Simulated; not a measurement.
# Preparing RbIO3 (R3m) as a host crystal, part 2 of 3

Aim: the runs on the perfect crystal RbIO3 (R3m) that a defect calculation needs first.

Plane-wave PAW DFT, PBEsol; relaxation of the host's cell and atoms (the session's first sound run).

So far. Step 3 (Dielectric tensors of the host): The principal values of the electronic dielectric tensor are 3.51, 4.11 and 4.11. The principal values of the static dielectric tensor are 7.48, 9.15 and 9.15.

## 4. Defect free supercell relaxed in its symmetry

This cell, the one that will hold the defects, is built from the relaxed host. Its coarser k-points can move the atoms a little, so it is relaxed from the symmetric sites, as the reference for the test of stability.

This step: plane-wave PAW DFT, PBEsol; relaxation of the defect-free supercell in its symmetry.

System of this step: RbIO3 (R3m). Symmetry: R3m, No. 160, trigonal system. Conventional cell: a = 6.310 Å, b = 6.310 Å, c = 7.833 Å, α = 90.00°, β = 90.00°, γ = 120.00°. Rb has 12 O at 3.04 to 3.37 Å nearest. Nearest to I lie 3 O at 1.83 Å. Nearest to O lie 2 I at 1.83 to 2.67 Å and 4 Rb at 3.04 to 3.37 Å. Farther neighbours and most contacts between anions are not listed.

File pristine.symmetric/input.yaml:

```yaml
crystal:
  lattice:
    - [6.3097454127, 3.6429332458, 5.221767482]
    - [-6.3097454127, 3.6429332458, 5.221767482]
    - [0.0, -7.2858663919, 5.2217675515]
  atoms:
    - { symbol: Rb, position: [0.2571768982, 0.2571768982, 0.2571768982] }
    - { symbol: I, position: [0.001375211, 0.001375211, 0.001375211] }
    - { symbol: O, position: [0.019609575, 0.2980787409, 0.019609575] }
    - { symbol: O, position: [0.019609575, 0.019609575, 0.2980787409] }
    - { symbol: O, position: [0.2980787409, 0.019609575, 0.019609575] }
    - { symbol: Rb, position: [0.2571768982, 0.2571768982, 0.7571768982] }
    - { symbol: I, position: [0.001375211, 0.001375211, 0.501375211] }
    - { symbol: O, position: [0.019609575, 0.2980787409, 0.519609575] }
    - { symbol: O, position: [0.019609575, 0.019609575, 0.7980787409] }
    - { symbol: O, position: [0.2980787409, 0.019609575, 0.519609575] }
    - { symbol: Rb, position: [0.2571768982, 0.7571768982, 0.2571768982] }
    - { symbol: I, position: [0.001375211, 0.501375211, 0.001375211] }
    - { symbol: O, position: [0.019609575, 0.7980787409, 0.019609575] }
    - { symbol: O, position: [0.019609575, 0.519609575, 0.2980787409] }
    - { symbol: O, position: [0.2980787409, 0.519609575, 0.019609575] }
    - { symbol: Rb, position: [0.2571768982, 0.7571768982, 0.7571768982] }
    - { symbol: I, position: [0.001375211, 0.501375211, 0.501375211] }
    - { symbol: O, position: [0.019609575, 0.7980787409, 0.519609575] }
    - { symbol: O, position: [0.019609575, 0.519609575, 0.7980787409] }
    - { symbol: O, position: [0.2980787409, 0.519609575, 0.519609575] }
    - { symbol: Rb, position: [0.7571768982, 0.2571768982, 0.2571768982] }
    - { symbol: I, position: [0.501375211, 0.001375211, 0.001375211] }
    - { symbol: O, position: [0.519609575, 0.2980787409, 0.019609575] }
    - { symbol: O, position: [0.519609575, 0.019609575, 0.2980787409] }
    - { symbol: O, position: [0.7980787409, 0.019609575, 0.019609575] }
    - { symbol: Rb, position: [0.7571768982, 0.2571768982, 0.7571768982] }
    - { symbol: I, position: [0.501375211, 0.001375211, 0.501375211] }
    - { symbol: O, position: [0.519609575, 0.2980787409, 0.519609575] }
    - { symbol: O, position: [0.519609575, 0.019609575, 0.7980787409] }
    - { symbol: O, position: [0.7980787409, 0.019609575, 0.519609575] }
    - { symbol: Rb, position: [0.7571768982, 0.7571768982, 0.2571768982] }
    - { symbol: I, position: [0.501375211, 0.501375211, 0.001375211] }
    - { symbol: O, position: [0.519609575, 0.7980787409, 0.019609575] }
    - { symbol: O, position: [0.519609575, 0.519609575, 0.2980787409] }
    - { symbol: O, position: [0.7980787409, 0.519609575, 0.019609575] }
    - { symbol: Rb, position: [0.7571768982, 0.7571768982, 0.7571768982] }
    - { symbol: I, position: [0.501375211, 0.501375211, 0.501375211] }
    - { symbol: O, position: [0.519609575, 0.7980787409, 0.519609575] }
    - { symbol: O, position: [0.519609575, 0.519609575, 0.7980787409] }
    - { symbol: O, position: [0.7980787409, 0.519609575, 0.519609575] }
basis:
  ecutwfc: 420
  xc_grid: 2
hamiltonian:
  xc: pbesol
kpoints:
  mp_grid: { grid: [1, 1, 1] }
scf:
  occupations: { method: fermi_dirac, width: 0.01 }
  max_iter: 100
  lower_state_search: "off"
output:
  forces: true
relax:
  f_tol: 0.015
  max_steps: 60
  escape_saddle: false
checkpoint:
  write: "../pristine.symmetric.run"
  compress: false
  write_wavefunctions: false
  write_every: 100000
```

Started as:

```bash
$ dft run input.yaml --threads 32 --pin off --max-ram 131891MiB --backend cuda --events-out ev --progress --plain --runs-dir out
```

Numbers of over 12 decimals in the logs are rounded to 6 here.

The program printed:

```text
[...]
Crystal: 40 atoms, lattice volume = 720.165 Å³
Basis set: ecut = 420 eV, 14075 PW (Γ), exchange–correlation on 120×120×120 points (8 copies of the dense FFT grid, shifted against one another)
Bands: 216, of which v1, the nominal top of the filled ones, is band 176 counted from 1 (175 counted from 0)
Symmetry: 48 space group operations
[...]
k-points: 1
[...]
SCF iter   1: F=—  HF=-98629.991137 eV  |Δ(HF+E_count)|=         —  Δρ=1.34e-2  dr2=9.38e-1  Hψ=1058
[...]
SCF iter   2: F=—  HF=-98629.768087 eV  |Δ(HF+E_count)|=   2.23e-1  Δρ=4.52e-3  dr2=5.79e-2  Hψ=480
[...]
SCF iter   6: F=-98629.756864 eV  HF=-98629.756863 eV  |Δ(HF+E_count)|=   1.65e-5  Δρ=1.45e-5  dr2=1.71e-6  Hψ=708
SCF 1 converged in 6 iterations: F = -98629.756864 eV  dr2 = 1.71e-6
[...]
relax step   1: F+E_penalty+E_count = -98629.75686403 eV  Δ(F+E_penalty+E_count) = +0.000e0 eV  max|allowed force component| = 7.080e-1 eV/Å  Δτ_max = 0.0000 Å  (6 SCF iters, dr2 threshold 5.63e-6 eV, accepted)
[...]
relax step   2: F+E_penalty+E_count = -98629.92949182 eV  Δ(F+E_penalty+E_count) = -1.726e-1 eV  max|allowed force component| = 4.059e-1 eV/Å  Δτ_max = 0.0343 Å  (5 SCF iters, dr2 threshold 3.13e-5 eV, accepted)
relax step   3: F+E_penalty+E_count = -98629.95725155 eV  Δ(F+E_penalty+E_count) = -2.776e-2 eV  max|allowed force component| = 1.674e-2 eV/Å  Δτ_max = 0.0229 Å  (5 SCF iters, dr2 threshold 1.03e-5 eV, accepted)
relax step   4: F+E_penalty+E_count = -98629.95725210 eV  Δ(F+E_penalty+E_count) = -5.494e-7 eV  max|allowed force component| = 1.678e-2 eV/Å  Δτ_max = 0.0000 Å  (4 SCF iters, accepted)
[...]
SCF iter   1: F=—  HF=-98629.959275 eV  |Δ(HF+E_count)|=         —  Δρ=3.03e-4  dr2=8.30e-4  Hψ=331
[...]
SCF iter   2: F=—  HF=-98629.959057 eV  |Δ(HF+E_count)|=   2.18e-4  Δρ=1.52e-4  dr2=2.32e-4  Hψ=273
[...]
SCF iter   6: F=-98629.957861 eV  HF=-98629.957861 eV  |Δ(HF+E_count)|=   1.05e-7  Δρ=1.43e-6  dr2=2.67e-8  Hψ=708
SCF 5 converged in 6 iterations: F = -98629.957861 eV  dr2 = 2.67e-8
relax step   5: F+E_penalty+E_count = -98629.95786061 eV  Δ(F+E_penalty+E_count) = -6.085e-4 eV  max|allowed force component| = 9.162e-3 eV/Å  Δτ_max = 0.0055 Å  (6 SCF iters, accepted)
SCF converged after 6 iterations
Free energy (F): -98629.957861 eV
[...]
Internal energy: -98629.957861 eV  (E = F + TS)
E sigma→0 (E₀):  -98629.957861 eV
Fermi energy:    7.019415 eV
[...]
--- Forces (eV/Å), atoms counted from 1 ---
  atom   1  Rb     0.00000000    -0.00000000    -0.00560100
  atom   2  I     -0.00000000    -0.00000000    -0.00917429
  atom   3  O     -0.00196216     0.00113285     0.00490388
  atom   4  O      0.00000000    -0.00226570     0.00490388
  atom   5  O      0.00196216     0.00113285     0.00490388
  atom   6  Rb     0.00000000    -0.00000000    -0.00560100
  [... 34 more lines of this table ...]
  max |Σ_I F_I| component: 5.09e-4 eV/Å
--- Relaxed structure (5 steps of the walk, 5 accepted, 0 SCFs on fresh bases) ---
  F+E_penalty+E_count = -98629.95786061 eV   max|allowed force component| = 9.162e-3 eV/Å
  atoms:
    - { symbol: Rb, position: [0.257525, 0.257525, 0.257525] }
    - { symbol: I, position: [0.001711, 0.001711, 0.001711] }
    - { symbol: O, position: [0.018084, 0.300447, 0.018084] }
    - { symbol: O, position: [0.018084, 0.018084, 0.300447] }
    - { symbol: O, position: [0.300447, 0.018084, 0.018084] }
    - { symbol: Rb, position: [0.257525, 0.257525, 0.757525] }
  [... 34 more lines of this table ...]
```

Elapsed: 2.2 s, on 1 × NVIDIA GB200 with 32 threads of Arm Neoverse V2, shared host; peak memory 1.1 GiB.

Step by step:

```csv
step,energy less that of the first step (eV),largest force component (eV/Å)
1,0.0000,0.7080
2,-0.1726,0.4059
3,-0.2004,0.0167
4,-0.2004,0.0168
5,-0.2010,0.0092
```

The run keeps the 48 symmetry operations that it works with, so distortions that break them were not tested.

The atoms that moved most (Å):

```csv
atom,dx,dy,dz,length
O34,0.000,-0.028,-0.004,0.029
O39,0.000,-0.028,-0.004,0.029
O20,0.025,0.014,-0.004,0.029
O38,-0.025,0.014,-0.004,0.029
O28,-0.025,0.014,-0.004,0.029
O40,0.025,0.014,-0.004,0.029
O23,-0.025,0.014,-0.004,0.029
O29,0.000,-0.028,-0.004,0.029
```

Final coordinates:

```xyz
40
Lattice="6.3097 3.6429 5.2218 -6.3097 3.6429 5.2218 0.0000 -7.2859 5.2218" Properties=species:S:1:pos:R:3 pbc="T T T"
Rb    0.0000    0.0000    4.0343
I     0.0000    0.0000    0.0268
O    -1.7817    1.0287    1.7577
O     0.0000   -2.0573    1.7577
O     1.7817    1.0287    1.7577
Rb    0.0000   -3.6429    6.6452
I     0.0000   -3.6429    2.6377
O    -1.7817   -2.6143    4.3686
O     0.0000   -5.7002    4.3686
O     1.7817   -2.6143    4.3686
Rb   -3.1549    1.8215    6.6452
I    -3.1549    1.8215    2.6377
O    -4.9366    2.8501    4.3686
O    -3.1549   -0.2358    4.3686
O    -1.3732    2.8501    4.3686
Rb   -3.1549   -1.8215    9.2561
I    -3.1549   -1.8215    5.2486
O    -4.9366   -0.7928    6.9795
O    -3.1549   -3.8788    6.9795
O    -1.3732   -0.7928    6.9795
Rb    3.1549    1.8215    6.6452
I     3.1549    1.8215    2.6377
O     1.3732    2.8501    4.3686
O     3.1549   -0.2358    4.3686
O     4.9366    2.8501    4.3686
Rb    3.1549   -1.8215    9.2561
I     3.1549   -1.8215    5.2486
O     1.3732   -0.7928    6.9795
O     3.1549   -3.8788    6.9795
O     4.9366   -0.7928    6.9795
Rb    0.0000    3.6429    9.2561
I     0.0000    3.6429    5.2486
O    -1.7817    4.6716    6.9795
O     0.0000    1.5856    6.9795
O     1.7817    4.6716    6.9795
Rb    0.0000    0.0000   11.8669
I     0.0000    0.0000    7.8594
O    -1.7817    1.0287    9.5904
O     0.0000   -2.0573    9.5904
O     1.7817    1.0287    9.5904
```

The relaxation ends 5.0 meV an atom lower, with a largest force component of 0.0092 eV/Å.

## 5. Defect free supercell relaxed from displaced atoms

This step: plane-wave PAW DFT, PBEsol; relaxation of the defect-free supercell from random displacements, a test of the host's stability.

pristine.rattled/input.yaml, as its differences from pristine.symmetric/input.yaml of step 4:

```diff
@@ -61,6 +61,6 @@
   f_tol: 0.015
-  max_steps: 60
-  escape_saddle: false
+  max_steps: 120
+  random_displacement: { amplitude: 0.06, seed: 9924 }
 checkpoint:
-  write: "../pristine.symmetric.run"
+  write: "../pristine.rattled.run"
   compress: false
```

The program printed:

```text
[...]
Crystal: 40 atoms, lattice volume = 720.165 Å³
Basis set: ecut = 420 eV, 14075 PW (Γ), exchange–correlation on 120×120×120 points (8 copies of the dense FFT grid, shifted against one another)
Bands: 216, of which v1, the nominal top of the filled ones, is band 176 counted from 1 (175 counted from 0)
Symmetry: 1 space group operations
k-points: 1
[...]
SCF iter   1: F=—  HF=-98628.802222 eV  |Δ(HF+E_count)|=         —  Δρ=1.37e-2  dr2=9.90e-1  Hψ=1103
[...]
SCF iter   2: F=—  HF=-98628.573001 eV  |Δ(HF+E_count)|=   2.29e-1  Δρ=4.81e-3  dr2=6.90e-2  Hψ=374
[...]
SCF iter   9: F=-98628.560167 eV  HF=-98628.560167 eV  |Δ(HF+E_count)|=   4.35e-7  Δρ=6.41e-6  dr2=3.09e-7  Hψ=634
SCF 1 converged in 9 iterations: F = -98628.560167 eV  dr2 = 3.09e-7
[...]
relax step   1: F+E_penalty+E_count = -98628.56016657 eV  Δ(F+E_penalty+E_count) = +0.000e0 eV  max|allowed force component| = 5.008e0 eV/Å  Δτ_max = 0.0000 Å  (9 SCF iters, dr2 threshold 5.63e-6 eV, accepted)
[...]
relax step   2: F+E_penalty+E_count = -98629.60026286 eV  Δ(F+E_penalty+E_count) = -1.040e0 eV  max|allowed force component| = 1.111e0 eV/Å  Δτ_max = 0.1948 Å  (8 SCF iters, dr2 threshold 1.00e-4 eV, accepted)
relax step   3: F+E_penalty+E_count = -98629.99801670 eV  Δ(F+E_penalty+E_count) = -3.978e-1 eV  max|allowed force component| = 1.729e-1 eV/Å  Δτ_max = 0.2000 Å  (8 SCF iters, dr2 threshold 7.71e-5 eV, accepted)
relax step  14: F+E_penalty+E_count = -98630.46315102 eV  Δ(F+E_penalty+E_count) = -1.385e-3 eV  max|allowed force component| = 6.715e-3 eV/Å  Δτ_max = 0.0400 Å  (7 SCF iters, dr2 threshold 1.41e-6 eV, accepted)
relax step  15: F+E_penalty+E_count = -98630.46315144 eV  Δ(F+E_penalty+E_count) = -4.228e-7 eV  max|allowed force component| = 6.712e-3 eV/Å  Δτ_max = 0.0000 Å  (5 SCF iters, accepted)
relax step  16: F+E_penalty+E_count = -98630.46410144 eV  Δ(F+E_penalty+E_count) = -9.500e-4 eV  max|allowed force component| = 2.737e-2 eV/Å  Δτ_max = 0.0734 Å  (9 SCF iters, accepted)
relax step  17: F+E_penalty+E_count = -98630.46370831 eV  Δ(F+E_penalty+E_count) = +3.931e-4 eV  max|allowed force component| = 5.708e-2 eV/Å  Δτ_max = 0.0604 Å  (8 SCF iters, dr2 threshold 7.48e-7 eV, rejected (line search))
relax step  18: F+E_penalty+E_count = -98630.46454981 eV  Δ(F+E_penalty+E_count) = -4.484e-4 eV  max|allowed force component| = 3.053e-2 eV/Å  Δτ_max = 0.0295 Å  (8 SCF iters, accepted)
relax step  19: F+E_penalty+E_count = -98630.46469081 eV  Δ(F+E_penalty+E_count) = -1.410e-4 eV  max|allowed force component| = 4.268e-2 eV/Å  Δτ_max = 0.0233 Å  (7 SCF iters, dr2 threshold 9.32e-7 eV, accepted)
relax step  20: F+E_penalty+E_count = -98630.46481851 eV  Δ(F+E_penalty+E_count) = -1.277e-4 eV  max|allowed force component| = 4.301e-2 eV/Å  Δτ_max = 0.0117 Å  (6 SCF iters, dr2 threshold 1.82e-6 eV, accepted)
relax step  21: F+E_penalty+E_count = -98630.46495483 eV  Δ(F+E_penalty+E_count) = -1.363e-4 eV  max|allowed force component| = 2.743e-2 eV/Å  Δτ_max = 0.0064 Å  (5 SCF iters, dr2 threshold 1.85e-6 eV, accepted)
relax step  22: F+E_penalty+E_count = -98630.46501229 eV  Δ(F+E_penalty+E_count) = -5.746e-5 eV  max|allowed force component| = 9.700e-3 eV/Å  Δτ_max = 0.0044 Å  (6 SCF iters, dr2 threshold 3.06e-7 eV, accepted)
[...]
SCF iter   2: F=-98630.465012 eV  HF=-98630.465012 eV  |Δ(HF+E_count)|=   4.87e-6  Δρ=2.82e-6  dr2=5.99e-8  Hψ=793
SCF 23 converged in 2 iterations: F = -98630.465012 eV  dr2 = 5.99e-8
relax step  23: F+E_penalty+E_count = -98630.46501231 eV  Δ(F+E_penalty+E_count) = -1.816e-8 eV  max|allowed force component| = 9.688e-3 eV/Å  Δτ_max = 0.0000 Å  (2 SCF iters, accepted)
SCF converged after 2 iterations
Free energy (F): -98630.465012 eV
[...]
Internal energy: -98630.465012 eV  (E = F + TS)
E sigma→0 (E₀):  -98630.465012 eV
Fermi energy:    7.017454 eV
[...]
--- Forces (eV/Å), atoms counted from 1 ---
  atom   1  Rb    -0.00082580     0.00052468    -0.00064859
  atom   2  I     -0.00102554    -0.00811856    -0.00594230
  atom   3  O      0.00299924     0.00070524    -0.00145715
  atom   4  O      0.00100738    -0.00268830     0.00186045
  atom   5  O      0.00373599     0.00257045     0.00492596
  atom   6  Rb    -0.00160340    -0.00160749     0.00085094
  [... 34 more lines of this table ...]
  max |Σ_I F_I| component: 9.17e-5 eV/Å
--- Relaxed structure (23 steps of the walk, 20 accepted, 0 SCFs on fresh bases) ---
  F+E_penalty+E_count = -98630.46501231 eV   max|allowed force component| = 9.688e-3 eV/Å
  atoms:
    - { symbol: Rb, position: [0.255119, 0.275704, 0.230072] }
    - { symbol: I, position: [-0.006646, 0.002463, 0.014963] }
    - { symbol: O, position: [0.053361, 0.303768, -0.043306] }
    - { symbol: O, position: [0.031051, 0.063955, 0.299158] }
    - { symbol: O, position: [0.311943, -0.023758, -0.005689] }
    - { symbol: Rb, position: [0.275093, 0.230088, 0.756061] }
  [... 34 more lines of this table ...]
```

It took 7.4 s on 1 × NVIDIA GB200 with 32 threads; peak memory 1 GiB.

Relaxation path (22 of 23):

```csv
step,energy less that of the first step (eV),largest force component (eV/Å)
1,0.0000,5.0075
2,-1.0401,1.1108
3,-1.4379,0.1729
4,-1.5658,0.2684
5,-1.6079,0.7824
6,-1.7370,0.3250
7,-1.7807,0.5915
8,-1.8717,0.1033
9,-1.8938,0.0281
10,-1.8928,0.1203
11,-1.8990,0.0454
13,-1.9016,0.0413
14,-1.9030,0.0067
15,-1.9030,0.0067
16,-1.9039,0.0274
17,-1.9035,0.0571
18,-1.9044,0.0305
19,-1.9045,0.0427
20,-1.9047,0.0430
21,-1.9048,0.0274
22,-1.9048,0.0097
23,-1.9048,0.0097
```

Relaxation steps 10, 12, 17 were tried and not accepted.

The atoms that moved most (Å, from the sites as typed, ahead of the random displacement, the mean shift of all atoms taken out):

```csv
atom,dx,dy,dz,length
O19,-0.619,-0.145,-0.120,0.647
O24,-0.618,-0.145,-0.121,0.646
O3,0.181,0.607,-0.123,0.645
O35,0.433,-0.463,-0.120,0.645
O38,0.181,0.606,-0.124,0.645
O10,0.433,-0.462,-0.120,0.644
O34,-0.117,-0.361,-0.288,0.476
O18,-0.251,0.281,-0.287,0.474
```

The relaxed structure:

```xyz
40
Lattice="6.3097 3.6429 5.2218 -6.3097 3.6429 5.2218 0.0000 -7.2859 5.2218" Properties=species:S:1:pos:R:3 pbc="T T T"
Rb   -0.1299    0.2575    3.9732
I    -0.0575   -0.1243    0.0562
O    -1.5800    1.6166    1.6387
O    -0.2077   -1.8335    2.0583
O     2.1182    1.0913    1.4751
Rb    0.2839   -3.6682    6.5859
I    -0.0804   -3.5414    2.6673
O    -1.4936   -2.5646    4.6659
O    -0.1185   -6.0353    4.0852
O     2.1853   -3.0957    4.2518
Rb   -3.1587    1.8179    6.6709
I    -3.1598    1.8164    2.5101
O    -4.9901    2.5918    4.5362
O    -2.9117   -0.1581    4.5363
O    -1.5702    3.0175    4.5330
Rb   -3.3222   -2.0657    9.1969
I    -3.0311   -1.8131    5.2790
O    -5.1678   -0.5312    6.6963
O    -3.7779   -4.0005    6.8630
O    -1.4685   -1.0952    7.2775
Rb    2.9875    1.5758    6.5865
I     3.2800    1.8305    2.6673
O     1.1424    3.1071    4.0872
O     2.5327   -0.3574    4.2512
O     4.8373    2.5546    4.6674
Rb    3.1513   -1.8248    9.2827
I     3.1501   -1.8268    5.1201
O     1.3226   -1.0491    7.1472
O     3.3945   -3.7998    7.1472
O     4.7398   -0.6276    7.1443
Rb    0.2834    3.6165    9.1964
I    -0.0794    3.7434    5.2786
O    -1.4888    4.7285    7.2762
O    -0.1218    1.2484    6.6954
O     2.1858    4.1897    6.8634
Rb   -0.1312    0.2580   11.8057
I    -0.0573   -0.1259    7.8884
O    -1.5801    1.6156    9.4699
O    -0.2009   -1.8347    9.8909
O     2.1133    1.0942    9.3100
```

The relaxation ends 48 meV an atom lower than the displaced start, with a largest force component of 0.0097 eV/Å.

## 6. Host on a dense mesh

This step: plane-wave PAW DFT, PBEsol; single point of the defect-free host, a test of the k-point sampling.

System of this step: RbIO3 (R3m). It takes space group R3m (No. 160, trigonal). Conventional cell: a = 6.310 Å, b = 6.310 Å, c = 7.833 Å, α = 90.00°, β = 90.00°, γ = 120.00°. Nearest to Rb lie 12 O at 3.04 to 3.37 Å. Nearest to I lie 3 O at 1.83 Å. Nearest to O lie 2 I at 1.83 to 2.67 Å and 4 Rb at 3.04 to 3.37 Å. Farther neighbours and most contacts between anions are not listed.

File dense/input.yaml:

```yaml
crystal:
  lattice:
    - [3.1548727064, 1.8214666229, 2.610883741]
    - [-3.1548727064, 1.8214666229, 2.610883741]
    - [0.0, -3.642933196, 2.6108837757]
  atoms:
    - { symbol: Rb, position: [0.5143537964, 0.5143537964, 0.5143537964] }
    - { symbol: I, position: [0.0027504219, 0.0027504219, 0.0027504219] }
    - { symbol: O, position: [0.03921915, 0.5961574818, 0.03921915] }
    - { symbol: O, position: [0.03921915, 0.03921915, 0.5961574818] }
    - { symbol: O, position: [0.5961574818, 0.03921915, 0.03921915] }
basis:
  ecutwfc: 420
  xc_grid: 2
hamiltonian:
  xc: pbesol
kpoints:
  mp_grid: { grid: [6, 6, 6] }
scf:
  occupations: { method: fermi_dirac, width: 0.01 }
  max_iter: 100
  lower_state_search: "off"
checkpoint:
  write: "../dense.run"
  compress: false
  write_wavefunctions: false
  write_every: 100000
```

Started as:

```bash
$ dft run input.yaml --threads 32 --pin off --max-ram 131891MiB --backend cpu --events-out ev --progress --plain --runs-dir out
```

The program printed:

```text
[...]
Crystal: 5 atoms, lattice volume = 90.021 Å³
Basis set: ecut = 420 eV, 1773 PW (Γ), exchange–correlation on 60×60×60 points (8 copies of the dense FFT grid, shifted against one another)
Bands: 27, of which v1, the nominal top of the filled ones, is band 22 counted from 1 (21 counted from 0)
Symmetry: 6 space group operations
[...]
k-points: 32 of 216 (time reversal used)
[...]
SCF iter   1: F=—  HF=-12329.170755 eV  |Δ(HF+E_count)|=         —  Δρ=1.26e-2  dr2=1.21e-1  Hψ=4788
[...]
SCF iter   7: F=-12329.140172 eV  HF=-12329.140172 eV  |Δ(HF+E_count)|=   1.29e-7  Δρ=3.21e-6  dr2=9.69e-9  Hψ=1703
SCF 1 converged in 7 iterations: F = -12329.140172 eV  dr2 = 9.69e-9
[...]
SCF converged after 7 iterations
Free energy (F): -12329.140172 eV
[...]
Internal energy: -12329.140172 eV  (E = F + TS)
E sigma→0 (E₀):  -12329.140172 eV
Fermi energy:    6.966170 eV
[...]
```

Elapsed: 0.4 s, on 32 threads; peak memory 0.28 GiB.

(Part 2 of 3 ends here.)

[Logs are printed without paths, hosts, clocks, repeated set-up lines and the standing remarks that a program may print on its own settings, such as how far it seeks lower states.]

[Hosts, paths, dates, database ids (printed as entryN), source tags and the programs' standing remarks are cut or masked in the printed files.]

[Runs of the host that timed out are not shown.]

[For some hosts the program warned that the k-mesh of the response run may be too coarse for force constants and the static dielectric constant; such warnings are not always shown.]

[The program warned that the k-mesh of a response run behind this text may be too coarse: force constants, and the static dielectric constant and all else formed from them, are not shown converged.]
